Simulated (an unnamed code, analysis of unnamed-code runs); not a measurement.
# Where V_F puts its levels in the gap of ScOF (P2_1/c)

Aim: at which Fermi levels does V_F in ScOF (P2_1/c) change its charge? The model is a cell of 48 host atoms with 1 F taken out.

Main program and level: unnamed code; place-levels on r2SCAN runs: charge-transition levels and formation energies with image-charge correction and potential alignment at the atomic sites.

### Step 1. The starting structure

The cell holds 47 atoms: 16 Sc, 16 O and 15 F. Cell: a = 9.479 Å, b = 8.448 Å, c = 9.479 Å, α = 109.8°, β = 114.3°, γ = 108.8°. It derives from ScOF (space group P2_1/c). Nearest the centre at fractional (0.493, 0.801, 0.635): Sc11 at 2.13 Å, Sc14 at 2.19 Å, Sc1 at 2.27 Å, O21 at 2.56 Å, F43 at 2.58 Å, F45 at 2.74 Å, F46 at 2.74 Å, F37 at 2.77 Å.

Known beforehand: the electronic dielectric constant, principal values (3.32, 3.97, 4.06), and the static one, principal values (9.11, 14.46, 15.47), from a response run on this crystal (DFPT, PBEsol) at that run's own cell.

The cell's shortest repeat is 8.4 Å.

### Step 2. What was run first

Levels follow from differences of total energies between charge states, each relaxed by itself.

Each atom starts 0.08 Å or so off its site in a random direction. Forces are taken at the zone centre alone. The cell holds 1 electron fewer than the neutral one, with a uniform background that keeps it neutral on the whole.

The sampling was tested on the host first: at the k-points planned (1x1x1 Gamma-centred) its energy lies 0.003 eV an atom from the dense-mesh value, under the bound of 0.02 eV set for this test; that bounds the host's error, not the defect's.

One of the inputs; charge, spin and start change from state to state.

qp1.relax_smeared/input.yaml reads:

```yaml
crystal:
  lattice:
    - [-6.06406845, 5.14493176, 5.15802667]
    - [4.2741827, -5.14493176, 5.16083911]
    - [6.06406845, 5.14493176, -5.15802667]
  atoms:
    - { symbol: Sc, position: [0.38010916, 0.48977511, 0.58218967] }
    - { symbol: Sc, position: [0.38010916, 0.98977511, 0.08218967] }
    - { symbol: Sc, position: [0.88010916, 0.48977511, 0.08218967] }
[... 1 atom line left out ...]
    - { symbol: Sc, position: [0.09241456, 0.26022489, 0.14033405] }
[... 1 atom line left out ...]
    - { symbol: Sc, position: [0.59241456, 0.26022489, 0.64033405] }
    - { symbol: Sc, position: [0.59241456, 0.76022489, 0.14033405] }
[... 3 atom lines left out ...]
    - { symbol: Sc, position: [0.61989084, 0.51022489, 0.41781033] }
    - { symbol: Sc, position: [0.40758544, 0.23977511, 0.85966595] }
[... 1 atom line left out ...]
    - { symbol: Sc, position: [0.90758544, 0.23977511, 0.35966595] }
[... 5 atom lines left out ...]
    - { symbol: O, position: [0.36694944, 0.47179815, 0.35105937] }
    - { symbol: O, position: [0.36694944, 0.97179815, 0.85105937] }
    - { symbol: O, position: [0.86694944, 0.47179815, 0.85105937] }
[... 4 atom lines left out ...]
    - { symbol: O, position: [0.62073878, 0.72179815, 0.35484872] }
    - { symbol: O, position: [0.13305056, 0.02820185, 0.64894063] }
[... 1 atom line left out ...]
    - { symbol: O, position: [0.63305056, 0.02820185, 0.14894063] }
[... 1 atom line left out ...]
    - { symbol: F, position: [0.49334763, 0.30089879, 0.13486309] }
[... 4 atom lines left out ...]
    - { symbol: F, position: [0.3339643, 0.94910121, 0.44244884] }
[... 1 atom line left out ...]
    - { symbol: F, position: [0.8339643, 0.94910121, 0.94244884] }
[... 1 atom line left out ...]
    - { symbol: F, position: [0.00665237, 0.69910121, 0.36513691] }
[... 1 atom line left out ...]
    - { symbol: F, position: [0.50665237, 0.69910121, 0.86513691] }
[... 1 atom line left out ...]
    - { symbol: F, position: [0.1660357, 0.55089879, 0.55755116] }
    - { symbol: F, position: [0.6660357, 0.05089879, 0.55755116] }
    - { symbol: F, position: [0.6660357, 0.55089879, 0.05755116] }
  supercell: [1, 1, 1]
  defects: [{ vacancy: 33 }]
total_charge: 1
basis:
  ecutwfc: 500
  xc_grid: 2
hamiltonian:
  xc: r2scan
kpoints:
  mp_grid: { grid: [1, 1, 1] }
scf:
  occupations: { method: fermi_dirac, width: 0.01 }
  max_iter: 60
output:
  forces: true
  charged_corrections:
    epsilon: [[3.33, 0.0, -0.09], [0.0, 4.06, 0.0], [-0.09, 0.0, 3.96]]
    static_epsilon: [[9.23, 0.0, -0.78], [0.0, 15.47, 0.0], [-0.78, 0.0, 14.34]]
relax:
  f_tol: 0.01
  max_steps: 80
  random_displacement: { amplitude: 0.08, seed: 7 }
checkpoint:
  write: "../qp1.relax_smeared.run"
  compress: false
  write_wavefunctions: true
  write_every: 100000
```

On the command line:

```sh
$ dft run input.yaml --threads 4 --pin off --max-ram 7536MiB --backend cpu --events-out ev --progress --plain --runs-dir out
```

The run of this state that the levels use, under r2SCAN:

qp1.point/input.yaml reads:

```yaml
crystal:
  checkpoint: "../qp1.relax_smeared.run"
  host: checkpoint
total_charge: 1
basis:
  ecutwfc: 500
  xc_grid: 2
hamiltonian:
  xc: r2scan
kpoints:
  mp_grid: { grid: [1, 1, 1] }
scf:
  occupations: { method: fermi_dirac, width: 0.01 }
  max_iter: 60
output:
  forces: true
  eigenvalues: true
  charged_corrections:
    epsilon: [[3.33, 0.0, -0.09], [0.0, 4.06, 0.0], [-0.09, 0.0, 3.96]]
    static_epsilon: [[9.23, 0.0, -0.78], [0.0, 15.47, 0.0], [-0.78, 0.0, 14.34]]
    defect_position: [0.493348, 0.800899, 0.634863]
  eigenstates: { localisation: true }
  populations: true
  band_densities: [{ bands: [v1, v1] }, { bands: [c1, c1] }]
  write_density: true
  write_potential: true
  volumetric_format: npy
checkpoint:
  read: "../qp1.relax_smeared.run"
  write: "../qp1.point.run"
  compress: false
  write_wavefunctions: false
  write_every: 100000
```

Relaxations under r2SCAN at the zone centre alone; times on 4 threads of Intel Xeon Platinum 8259CL at 2.50GHz (Skylake/Cascade Lake), shared host:

```csv
charge,moment (μB),occupations,outcome,steps,largest displacement against the far atoms (Å),time
+1,0,fermi-dirac,converged,6,0.27,36 s
0,1,fermi-dirac,converged,6,0.09,1.7 min
```

Single points under r2SCAN at the zone centre alone; times on 4 threads of Intel Xeon Platinum 8259CL at 2.50GHz (Skylake/Cascade Lake), shared host:

```csv
charge,moment (μB),occupations,outcome,time
+1,0,fermi-dirac,converged,6.2 s
0,1,fermi-dirac,converged,21 s
```

Distances (Å) from the ideal centre to the nearest atoms after relaxation with r2SCAN:

```csv
charge,moment (μB),1.,2.,3.,4.,5.,6.
0,1,Sc 2.13,Sc 2.22,Sc 2.30,O 2.48,F 2.54,F 2.70
+1,0,Sc 2.28,O 2.30,Sc 2.35,F 2.37,Sc 2.41,F 2.49
```

### Step 3. Levels against the band edges, r2SCAN

A charged cell interacts with its images and the background, and its potential has another zero than the host's. place-levels removes the first by a point-charge model, screened by the static dielectric constant since the ions have relaxed around the charge, and the second by comparing potentials at atoms far from the defect.

The host is a run of the defect-free crystal in the same cutoffs, grids and k-points, so that basis and sampling errors cancel in part in the differences. Its band edges come from a run of the primitive cell that searches the zone for them. Chemical potentials are energies per atom of F (F2 molecule), run with the same functional and cutoff.

levels.point.yaml reads:

```yaml
host:
  run: host.point.run
  levels_from: { run: edges.point.run }
states: [qp1.point.run, q0_M1.point.run]
geometry_from:
  qp1.point.run: qp1.relax_smeared.run
  q0_M1.point.run: q0_M1.relax_smeared.run
  host.point.run: host.relax.run
chemical_potentials:
  F:
    energy: -806.855705
    dataset: <sha256 of the dataset>
epsilon:
  - [3.33, 0.0, -0.09]
  - [0.0, 4.06, 0.0]
  - [-0.09, 0.0, 3.96]
static_epsilon:
  - [9.23, 0.0, -0.78]
  - [0.0, 15.47, 0.0]
  - [-0.78, 0.0, 14.34]
vertical:
  - { from: qp1.point.run, to: qp1.point_neutral.run }
```

On the command line:

```sh
$ dft place-levels levels.point.yaml -- --threads 4 --pin off --max-ram 7536MiB
```

Numbers of over 12 decimals in the logs are rounded to 6 here.

The log of the run:

```text
[... repeated set-up lines and file paths are left out, and long positions are rounded to six places ...]
(+1/0) 3.949 eV above the valence edge, 1.089 eV under the conduction edge
formation energy of charge +1: +2.689 eV with the Fermi level at the valence edge
formation energy of charge 0: +6.638 eV with the Fermi level at the valence edge
vertical +1 to 0: no energy, since no alignment is typed
  the change from vertical[0].from (qp1.point.run) to vertical[0].to (qp1.point_neutral.run): by its potential at epsilon [[3.33, 0, -0.09], [0, 4.06, 0], [-0.09, 0, 3.96]] it stands at 0.496 0.829 0.647, with an rms radius of about 1.8 Å (0.7 1.1 1.4 Å [...]
  edges by r2scan of host.levels_from (edges.point.run), its mesh sampled to repeats of 30.87 Å (the valence edge +0.002 eV and the conduction edge -0.126 eV from those of the host's own run), gap 5.037 eV; the host is sampled to repeats of 8.45 Å
  the defect's cells are sampled to repeats of 8.45 Å, like sampling
  charge +1: -55608.2721 eV with its correction of +0.027 eV, at epsilon [[9.23, 0, -0.78], [0, 15.47, 0], [-0.78, 0, 14.34]], aligned at sites: -0.1725 eV, mean over 20 atomic sites at or beyond 4.22 Å from the host's site at [0.4908, 0.8000, 0.6341] by the [...]
  charge 0: +0.000 eV for its dipole among its images, +0.000 omitted
  of states[0] (qp1.point.run): it parts from the run at its places by a charge that spreads by about 1.4 Å along one vector (1.3 Å or more is wide), by its potential at epsilon [[3.33, 0, -0.09], [0, 4.06, 0], [-0.09, 0, 3.96]], taken for that of held ions [...]
  of states[1] (q0_M1.point.run): its only k-point is the zone centre, where a defect's energies can be off by tenths of an eV or more: see "From the zone centre to a mesh" in the quickstart; stability_check_not_made
  of vertical[0].from (qp1.point.run): its only k-point is the zone centre, where a defect's energies can be off by tenths of an eV or more: see "From the zone centre to a mesh" in the quickstart; [...]
  of vertical[0].to (qp1.point_neutral.run): its only k-point is the zone centre, where a defect's energies can be off by tenths of an eV or more: see "From the zone centre to a mesh" in the quickstart; [...]
```

It took 0.26 s on 4 threads of Intel Xeon Platinum 8259CL at 2.50GHz (Skylake/Cascade Lake), shared host.

Levels between the charges placed, in eV above the valence top:

```csv
,gap (eV),(+1/0)
r2SCAN,5.04,3.95
```

Corrections by state:

```csv
charge,moment (μB),image terms and alignment (eV),band filling (eV),ε used,"over the lowest of its charge, as the program ranks them, band filling apart (eV)"
+1,0.0,0.027,-,"principal values (9.11, 14.46, 15.47)",0.000
0,1.0,0.000,-,-,0.000
```

The charged structures listed were also run neutral, and place-levels reads from each pair, by the potential or the spins, how wide the charge is by which they differ; that can be the carrier of either run.

```csv
charge,rms radius (Å),spread where it is widest against the cell (Å),wide from (Å),reading
+1,1.8,1.35,1.25,wide
```

The neutral runs of these pairs need not share the spin of the lowest neutral state, and very wide values only mean spread over the cell.

From the program's caveats on the states, each cut to its opening words:

- charge +1: it parts from the run at its places by a charge that spreads by about 1.4 Å along one vector (1.3 Å or more is wide), by its potential at epsilon [[3.33, 0, [...]
- charge +1, 0 (1 μB): its only k-point is the zone centre, where a defect's energies can be off by tenths of an eV or more
- charge +1: its displacements don't fall off away from the defect: farther atoms stand 0.041 Å off the host's places
- charge 0 (1 μB): flagged: stability check not made

Chemical potentials of the elements' reference phases, run alike. Formation energies (elemental references), with the Fermi level at the valence top and at the conduction bottom (gap 5.04 eV):

```csv
charge,at valence top (eV),at conduction bottom (eV),correction included (eV)
+1,2.69,7.73,0.03
0,6.64,6.64,0.00
```

```
Fermi level (eV)  lowest formation energy (eV)
            0.00                          2.69
            0.46                          3.15
            0.92                          3.60
            1.37                          4.06
            1.83                          4.52
            2.29                          4.98
            2.75                          5.44
            3.21                          5.90
            3.66                          6.35
            4.12                          6.64
            4.58                          6.64
            5.04                          6.64
```

### Step 4. Outcome

* gap of the host: 5.04 eV (r2SCAN)
* level (plus 1/0): 3.95 eV above the valence top
* lowest of the charges placed, just above the valence top (0.02 eV): +1
* lowest of the charges placed, just below the conduction bottom (0.02 eV): 0
* lowest formation energy at mid-gap of the charges run, elemental references: 5.21 eV

What this shows: Of the charges placed (0 and +1), the lowest changes at 3.95 eV (+1/0) above the valence top, in a gap of 5.04 eV. Charges above +1 and below 0 were not placed, so these runs say nothing of levels that involve them. States placed: +1 at 0 μB; 0 at 1 μB. Other spin states or structures, where not listed, weren't placed. Limits: sampling at the zone centre alone can move energies of charged and open-shell states by tenths of an eV or more in cells of this size; the images are only 8.4 Å apart; r2SCAN makes the gap too small and tends to spread out bound carriers; where a gas molecule sets a chemical potential or the host's formation energy, its binding is uncorrected.

[Logs are printed without paths, hosts, clocks, repeated set-up lines and the standing remarks that a program may print on its own settings, such as how far it seeks lower states.]

[Hosts, paths, dates, database ids (printed as entryN), source tags and the programs' standing remarks are cut or masked in the printed files.]

[Where a table of states has a column of steps, it counts the stored structures, which are thinned; the runs took as many ionic steps or more.]

[A defect's name tells the site on which it was built; relaxed atoms can leave that site.]

[For some hosts the program warned that the k-mesh of the response run may be too coarse for force constants and the static dielectric constant; such warnings are not shown here.]
